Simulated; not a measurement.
**NiTe2 (P-3m1): electron–phonon coupling and resistivity**

Aim: how strongly do electrons couple to phonons in NiTe2 (P-3m1), and what resistivity does that give?

Main program and level: unnamed code; DFT PBEsol, scalar-relativistic, plane waves, PAW; PAW set soft_1.

**Measured values to reproduce.**

For NiTe2 (single crystal grown from Te solution), “Topological Type-II Dirac Fermions Approaching the Fermi Level in a Transition Metal Dichalcogenide NiTe2” (2018, arxiv:1808.07610) gives, by low-temperature heat capacity: Sommerfeld coefficient γ (electronic specific heat coefficient) 5.71 mJ/(mol K²).

## Step 1: Starting point

Symmetry: P-3m1, No. 164, trigonal system. Conventional cell: a = 3.861 Å, b = 3.861 Å, c = 5.297 Å, α = 90.00°, β = 90.00°, γ = 120.00°. Nearest to Ni lie 6 Te at 2.59 Å. Nearest to Te lie 3 Ni at 2.59 Å. Farther neighbours and most contacts between anions are not listed.

## Step 2: Relaxing cell and atoms

The structure is brought to rest under this functional.

Contents of input.yaml:

```yaml
crystal:
  lattice:
    - [3.861, 0.0, 0.0]
    - [-1.9305, 3.343724084, 0.0]
    - [0.0, 0.0, 5.297]
  atoms:
    - { symbol: Ni, position: [0.0, 0.0, 0.0] }
    - { symbol: Te, position: [0.3333333333, 0.6666666667, 0.25] }
    - { symbol: Te, position: [0.6666666667, 0.3333333333, 0.75] }
kpoints:
  mp_grid: { grid: [9, 9, 6] }
hamiltonian:
  xc: pbesol
  pseudopotentials: { kind: paw, paw: { folder: soft_1 }, xc_functional: pbe }
scf:
  occupations: { method: gaussian, width: 0.1 }
output:
  forces: true
  stress: true
  eigenvalues: true
relax:
  adjacent_minimum: "off"
  f_tol: 0.005
  max_steps: 80
  cell: { stress_tol: 0.05 }
```

Run with:

```sh
$ dft run input.yaml --threads 16 --pin off --max-ram 92160MiB --backend cuda --events-out ev --progress --plain --runs-dir out --max-vram 78GiB
```

Numbers of over 12 decimals in the logs are rounded to 6 here.

The log of the run:

```text
Engine: dft, aarch64-unknown-linux-gnu
Pseudopotentials: kind: paw
Pseudopotential: Ni, paw, valence charge 18, recommended cutoff 420 eV (normal), soft_1/Ni.paw
Pseudopotential: Te, paw, valence charge 16, recommended cutoff 420 eV (normal), soft_1/Te.paw
Functional definition: PBEsol
  exchange = pbesol_x
  correlation = pbesol_c
[...]
Crystal: 3 atoms, lattice volume = 68.385 Å³
Basis set: ecut = 420 eV, 1325 PW (Γ), exchange–correlation on 54×54×72 points (8 copies of the dense FFT grid, shifted against one another)
Bands: 30, of which v1, the nominal top of the filled ones, is band 25 counted from 1 (24 counted from 0)
Symmetry: 12 space group operations
Space group: P-3m1 (ITA 164), of the structure as read, at distance tolerance 4.1e-5 Å
k-points: 62 of 486
Non-local potential: Ni, projectors of the file, l = 0: 3, l = 1: 2, l = 2: 3, l = 3: 1
Non-local potential: Te, projectors of the file, l = 0: 2, l = 1: 2, l = 2: 2, l = 3: 1
PAW form: soft (Blöchl's): semilocal exchange-correlation on the pseudo side does not see the compensation charge
PAW frozen core: Ni, regenerated for the run's functional, and the local potential with it (the file was generated under x = pbe(κ = 0.804, μ = 0.219515), c = pbe(β = 0.066725))
PAW frozen core: Te, regenerated for the run's functional, and the local potential with it (the file was generated under x = pbe(κ = 0.804, μ = 0.219515), c = pbe(β = 0.066725))
PAW one-centre angular grid: Ni, 590 points (default); XC on 64 Gauss nodes
PAW one-centre angular grid: Te, 590 points (default); XC on 64 Gauss nodes
Initial density: superposition of atomic densities (chi_scale 0.1, normalization cell, long waves kept (reshape's long-wave potential 0.01 eV rms))
Initial wavefunctions: pseudopotential atomic-orbital guess
[...]
Functional: x = pbesol(κ = 0.804, μ = 0.123457), c = pbesol(β = 0.046)
SCF iter   1: F=—  HF=-19612.868789 eV  |F-HF|=—  |Δ(HF+E_count)|=         —  Δρ=1.90e-1  dr2=2.61e1  ethr=3.10e-3  ⟨swp⟩=7.7  Hψ=8789  notcnv=0
preconditioner: auto → Kerker (q_TF=auto, 2.590 Å⁻¹)  [metal: Δε(μ)=0.039 eV  Ē_g=9.389 eV  σ=0.100 eV  W_gap=0.21  n_scr=22 (ndim 8)  ℏωp=21.1 eV  f_vac=0.004  D(μ)=1.40/eV (n_scr^D=8)]
SCF iter   2: F=—  HF=-19612.985218 eV  |F-HF|=—  |Δ(HF+E_count)|=   1.16e-1  Δρ=3.07e-1  dr2=3.72e1  ethr=3.10e-3  ⟨swp⟩=4.0  Hψ=5157  notcnv=0
[...]
SCF iter  12: F=-19608.933152 eV  HF=-19608.933152 eV  |F-HF|=5.03e-8  |Δ(HF+E_count)|=   4.03e-8  Δρ=1.04e-5  dr2=8.83e-8  ethr=2.00e-10  ⟨swp⟩=5.9  Hψ=10906  notcnv=0
SCF 1 converged in 12 iterations: F = -19608.933152 eV  dr2 = 8.83e-8
  greatest PAW one-centre occupation: 1.001 electrons in one spin orbital (limit 2), on the Ni atom at site 0 (counted from 0), in its partial waves of l = 1
relax step   1: F+E_penalty+E_count = -19608.93315230 eV  Δ(F+E_penalty+E_count) = +0.000e0 eV  max|allowed force component| = 2.693e-1 eV/Å  Δτ_max = 0.0000 Å  P = -3.230 GPa  Ω = 68.385 Å³  (12 SCF iters, dr2 threshold 1.00e-7 eV, accepted)
[...]
Crystal: 3 atoms, lattice volume = 62.798 Å³
Basis set: ecut = 420 eV, 1241 PW (Γ), exchange–correlation on 54×54×72 points (8 copies of the dense FFT grid, shifted against one another)
[...]
iter 1 solved again at ethr=5.17e-4 eV; its pass at ethr=3.10e-3 eV (dr2=2.59e-1 eV) is discarded
SCF iter   1: F=—  HF=-19608.969111 eV  |F-HF|=—  |Δ(HF+E_count)|=         —  Δρ=1.83e-2  dr2=2.60e-1  ethr=5.17e-4  ⟨swp⟩=1.0  Hψ=11804  notcnv=0
preconditioner: auto → Kerker (q_TF=auto, 2.627 Å⁻¹)  [metal: Δε(μ)=0.040 eV  Ē_g=8.613 eV  σ=0.100 eV  W_gap=0.22  n_scr=22 (ndim 8)  ℏωp=22.0 eV  f_vac=0.003  D(μ)=1.47/eV (n_scr^D=8)]
SCF iter   2: F=—  HF=-19608.952087 eV  |F-HF|=—  |Δ(HF+E_count)|=   1.70e-2  Δρ=7.03e-3  dr2=6.65e-2  ethr=5.17e-4  ⟨swp⟩=2.0  Hψ=2059  notcnv=0
[...]
SCF iter   8: F=-19608.942730 eV  HF=-19608.942730 eV  |F-HF|=2.02e-8  |Δ(HF+E_count)|=   3.37e-7  Δρ=7.97e-6  dr2=7.45e-8  ethr=6.00e-10  ⟨swp⟩=5.8  Hψ=12384  notcnv=0
SCF 2 converged in 8 iterations: F = -19608.942730 eV  dr2 = 7.45e-8
relax step   2: F+E_penalty+E_count = -19608.94272993 eV  Δ(F+E_penalty+E_count) = -9.578e-3 eV  max|allowed force component| = 3.798e-2 eV/Å  Δτ_max = 0.0387 Å  P = +3.022 GPa  Ω = 62.798 Å³  energy of the carried Pulay correction = +1.695e-3 eV  (8 SCF iters, dr2 threshold 3.00e-7 eV, accepted)
[...]
SCF 3 converged in 7 iterations: F = -19608.962337 eV  dr2 = 5.79e-8
relax step   3: F+E_penalty+E_count = -19608.96233671 eV  Δ(F+E_penalty+E_count) = -1.961e-2 eV  max|allowed force component| = 1.411e-1 eV/Å  Δτ_max = 0.0533 Å  P = -0.061 GPa  Ω = 66.010 Å³  energy of the carried Pulay correction = +7.033e-4 eV  (7 SCF iters, dr2 threshold 3.00e-7 eV, accepted)
[...]
relax step   4: F+E_penalty+E_count = -19608.96546091 eV  Δ(F+E_penalty+E_count) = -3.124e-3 eV  max|allowed force component| = 3.550e-2 eV/Å  Δτ_max = 0.0175 Å  P = +0.015 GPa  Ω = 65.511 Å³  energy of the carried Pulay correction = +8.542e-4 eV  (6 SCF iters, dr2 threshold 3.00e-7 eV, accepted)
[...]
relax step   5: F+E_penalty+E_count = -19608.96564980 eV  Δ(F+E_penalty+E_count) = -1.889e-4 eV  max|allowed force component| = 2.787e-3 eV/Å  Δτ_max = 0.0050 Å  P = -0.029 GPa  Ω = 65.427 Å³  energy of the carried Pulay correction = +8.797e-4 eV  (6 SCF iters, dr2 threshold 7.88e-8 eV, accepted)
[...]
SCF iter   5: F=—  HF=-19608.964765 eV  |F-HF|=—  |Δ(HF+E_count)|=   2.22e-9  Δρ=1.24e-6  dr2=1.20e-9  ethr=5.44e-12  ⟨swp⟩=2.0  Hψ=3401  notcnv=0
SCF iter   6: F=—  HF=-19608.964765 eV  |F-HF|=—  |Δ(HF+E_count)|=  4.73e-11  Δρ=2.75e-7  dr2=1.28e-10  ethr=2.39e-12  ⟨swp⟩=1.1  Hψ=1864  notcnv=0
SCF iter   7: F=-19608.964765 eV  HF=-19608.964765 eV  |F-HF|=3.64e-12  |Δ(HF+E_count)|=  3.64e-12  Δρ=1.31e-7  dr2=2.14e-11  ethr=1.00e-12  ⟨swp⟩=6.9  Hψ=10045  notcnv=0
SCF 6 converged in 7 iterations: F = -19608.964765 eV  dr2 = 2.14e-11
relax step   6: F+E_penalty+E_count = -19608.96476541 eV  Δ(F+E_penalty+E_count) = +8.844e-4 eV  max|allowed force component| = 2.632e-3 eV/Å  Δτ_max = 0.0000 Å  P = -0.027 GPa  Ω = 65.427 Å³  stress off target by 4.34e-2 GPa  SCF on the basis re-selected at this cell (its energy is not comparable with the rows above)  (7 SCF iters)
basis re-selected at this cell: Δ(F+E_penalty+E_count) = +8.844e-4 eV, ΔP = +0.002 GPa vs the last step (what re-selecting the basis moved, of the pressure what is left beyond the Pulay correction that the steps carried, after the strain that the cell walked since its last selection, with what the two solves' SCF thresholds leave and, on support functions, any second-order correction that the steps lacked; it is no m [...]
SCF converged after 7 iterations
Free energy (F): -19608.964765 eV
Harris-Foulkes:  -19608.964765 eV  (|F-HF|=3.64e-12)
Internal energy: -19608.955967 eV  (E = F + TS)
E sigma→0 (E₀):  -19608.960366 eV
Entropy (-TS):   -0.008798 eV (-2.933 meV/atom)
Fermi energy:    12.918161 eV
--- Per-component energies (eV) ---
  E_band       = -789.405396
  E_kinetic    = 688.941777
  E_local      = -6879.518748  (includes V_loc(G=0)·N_el)
  E_nonlocal   = 20.422070
  E_hartree    = 3560.601654
  E_xc         = -357.211289
  E_vxc        = -351.809545  (∫ρ·V_xc dr)
  E_paw        = -10808.830393  (= ΣΔE_a)
  E_vpaw       = -1388.645332  (= ΣTr[D̂ρ^β])
  E_aug_tail   = 0.001087  (compensation charges beyond the density's cutoff)
  E_ewald      = -5834.309037
  E_core_change = 0.946912  (= ΣΔE_core)
  E_smearing   = -0.008798  (= −TS)
  E_closure    = 0.000000  (closes the sum)
  Σ components = -19608.964765   (vs F -19608.964765, Δ=0.00e0)
--- Forces (eV/Å), atoms counted from 1 ---
  atom   1  Ni    -0.00000000     0.00000000     0.00000000
  atom   2  Te    -0.00000000    -0.00000000    -0.00263189
  atom   3  Te     0.00000000     0.00000000     0.00263189
  max |Σ_I F_I| component: 9.25e-18 eV/Å
--- Stress (GPa, compression-positive) ---
       -0.018612      -0.000000      -0.000000
       -0.000000      -0.018612       0.000000
       -0.000000       0.000000      -0.043389
  P = ⅓ Tr σ = -0.0269 GPa (-0.269 kbar)
--- Band table (eV; the first three rows and the last of 62) ---
  k-point 0: bands = [... 21 lower, 11.1726, 13.1431, 13.1431, 13.7565, 13.7565, 15.4405, 16.2260, 18.3853, ... 1 higher]
  k-point 1: bands = [... 21 lower, 11.1772, 12.9212, 12.9212, 14.0252, 14.0252, 14.7158, 16.4164, 18.6335, ... 1 higher]
  k-point 2: bands = [... 21 lower, 11.1811, 12.6392, 12.6392, 13.2454, 14.4176, 14.4176, 16.9678, 18.3948, ... 1 higher]
  k-point 61: bands = [... 21 lower, 10.3077, 10.8097, 11.0887, 11.0887, 15.2473, 15.2473, 19.9861, 19.9861, ... 1 higher]
--- Relaxed structure (5 steps of the walk, 5 accepted, 1 SCFs on fresh bases) ---
  F+E_penalty+E_count = -19608.96476541 eV   max|allowed force component| = 2.632e-3 eV/Å   (the final SCF, on the basis selected at the relaxed cell)
  cell:  # Å, volume = 65.4272 Å³
    - [3.836792, 0, -1.8516588362667663e-17]
    - [-1.918396, 3.322759, 9.258294181333832e-18]
    - [-2.5403358859679467e-17, 0, 5.132054]
  atoms:
    - { symbol: Ni, position: [0, 0, 0.0] }
    - { symbol: Te, position: [0.333333, 0.666667, 0.251513] }
    - { symbol: Te, position: [0.666667, 0.333333, 0.748487] }
```

It took 4.4 s on 1 × NVIDIA GB200 with 16 threads of Arm Neoverse V2, shared host; peak memory 1.2 GiB; 11 s of CPU time.

This run has no spin polarisation, although Ni can carry a moment.

Relaxation path:

| step | energy less that of the first step (eV) | largest force component (eV/Å) | pressure (GPa) | volume (Å³) |
| --- | --- | --- | --- | --- |
| 1 | 0.0000 | 0.2693 | -3.23 | 68.38 |
| 2 | -0.0096 | 0.0380 | 3.02 | 62.80 |
| 3 | -0.0292 | 0.1411 | -0.06 | 66.01 |
| 4 | -0.0323 | 0.0355 | 0.02 | 65.51 |
| 5 | -0.0325 | 0.0028 | -0.03 | 65.43 |
| 6* | -0.0316 | 0.0026 | -0.03 | 65.43 |

Relaxation steps marked * repeat the geometry before them on a plane-wave basis chosen anew for their cell, so energy and pressure can jump there.

Forces are held to the 12 operations that the run works with; a distortion that breaks them can't arise in this run.

| conventional cell, symmetrised | before | after | change |
| --- | --- | --- | --- |
| a (Å) | 3.861 | 3.837 | -0.6 % |
| b (Å) | 3.861 | 3.837 | -0.6 % |
| c (Å) | 5.297 | 5.132 | -3.1 % |
| volume (Å³/atom) | 22.79 | 21.81 | -4.3 % |

The relaxed structure:

```cif
data_structure
_symmetry_space_group_name_H-M 'P 1'
_symmetry_Int_Tables_number 1
_cell_length_a 3.8368
_cell_length_b 3.8368
_cell_length_c 5.1321
_cell_angle_alpha 90.000
_cell_angle_beta 90.000
_cell_angle_gamma 120.000
_cell_volume 65.43
loop_
_atom_site_label
_atom_site_type_symbol
_atom_site_fract_x
_atom_site_fract_y
_atom_site_fract_z
_atom_site_occupancy
Ni1 Ni 0.00000 0.00000 0.00000 1
Te2 Te 0.33333 0.66667 0.25151 1
Te3 Te 0.66667 0.33333 0.74849 1
```

Numbers from this step:

| Quantity | Value |
| --- | --- |
| pressure | -0.02687 GPa |
| volume per atom | 21.81 Å³/atom |
| metallic on mesh | yes |
| gap on the k-mesh | 0 eV |

The largest force is now 0.0026 eV/Å and the largest stress component 0.043 GPa.

## Step 3: Relaxing tightly for phonons

Phonons are second derivatives about the minimum, so the remaining forces must be small: the thresholds are tightened.

input.yaml, the sections that differ from step 2:

```yaml
crystal:
  lattice:
    - [3.8367918995, 0.0, 0.0]
    - [-1.9183959497, 3.322759254, 0.0]
    - [0.0, 0.0, 5.1320537128]
  atoms:
    - { symbol: Ni, position: [0.0, 0.0, 0.0] }
    - { symbol: Te, position: [0.3333333333, 0.6666666667, 0.2515128741] }
    - { symbol: Te, position: [0.6666666667, 0.3333333333, 0.7484871259] }
scf:
  occupations: { method: methfessel_paxton, width: 0.2 }
relax:
  adjacent_minimum: "off"
  f_tol: 0.001
  max_steps: 60
  cell: { stress_tol: 0.01 }
# kpoints, hamiltonian, output: as in step 2
```

The log of the run:

```text
[the first part of the log is left out]
  E_paw        = -10808.826165  (= ΣΔE_a)
  E_vpaw       = -1388.639011  (= ΣTr[D̂ρ^β])
  E_aug_tail   = 0.001086  (compensation charges beyond the density's cutoff)
  E_ewald      = -5833.718499
  E_core_change = 0.946912  (= ΣΔE_core)
  E_smearing   = 0.000209  (= −TS)
  E_closure    = 0.000000  (closes the sum)
  Σ components = -19608.960487   (vs F -19608.960487, Δ=0.00e0)
--- Forces (eV/Å), atoms counted from 1 ---
  atom   1  Ni     0.00000000     0.00000000     0.00000000
[...]
-0.000000       0.001249       0.000000
        0.000000       0.000000      -0.001459
  P = ⅓ Tr σ = 0.0003 GPa (0.003 kbar)
--- Band table (eV; the first three rows and the last of 62) ---
[...]
--- Relaxed structure (5 steps of the walk, 5 accepted, 1 SCFs on fresh bases) ---
[...]
cell:  # Å, volume = 65.4186 Å³
    - [3.835884, -2.8860654489614283e-11, 0]
    - [-1.917942, 3.321973, 0]
    - [0, 0, 5.133806]
  atoms:
    - { symbol: Ni, position: [0, 0, 0] }
    - { symbol: Te, position: [0.333333, 0.666667, 0.251437] }
    - { symbol: Te, position: [0.666667, 0.333333, 0.748563] }
```

It took 4.2 s on 1 × NVIDIA GB200 with 16 threads; peak memory 1.1 GiB; 11 s of CPU time.

Little changed from the start: no atom moved by 0.005 Å and no cell edge by 0.1 %.

Numbers from this step:

- pressure: 3.47e-4 GPa

The largest force is now 4.5e-5 eV/Å and the largest stress component 0.0015 GPa, small enough for phonons.

(Continued in part 2 of 3.)

[Logs are printed without paths, hosts, clocks, repeated set-up lines and the standing remarks that a program may print on its own settings, such as how far it seeks lower states.]

[Hosts, paths, dates, database ids (printed as entryN), source tags and the programs' standing remarks are cut or masked in the printed files.]
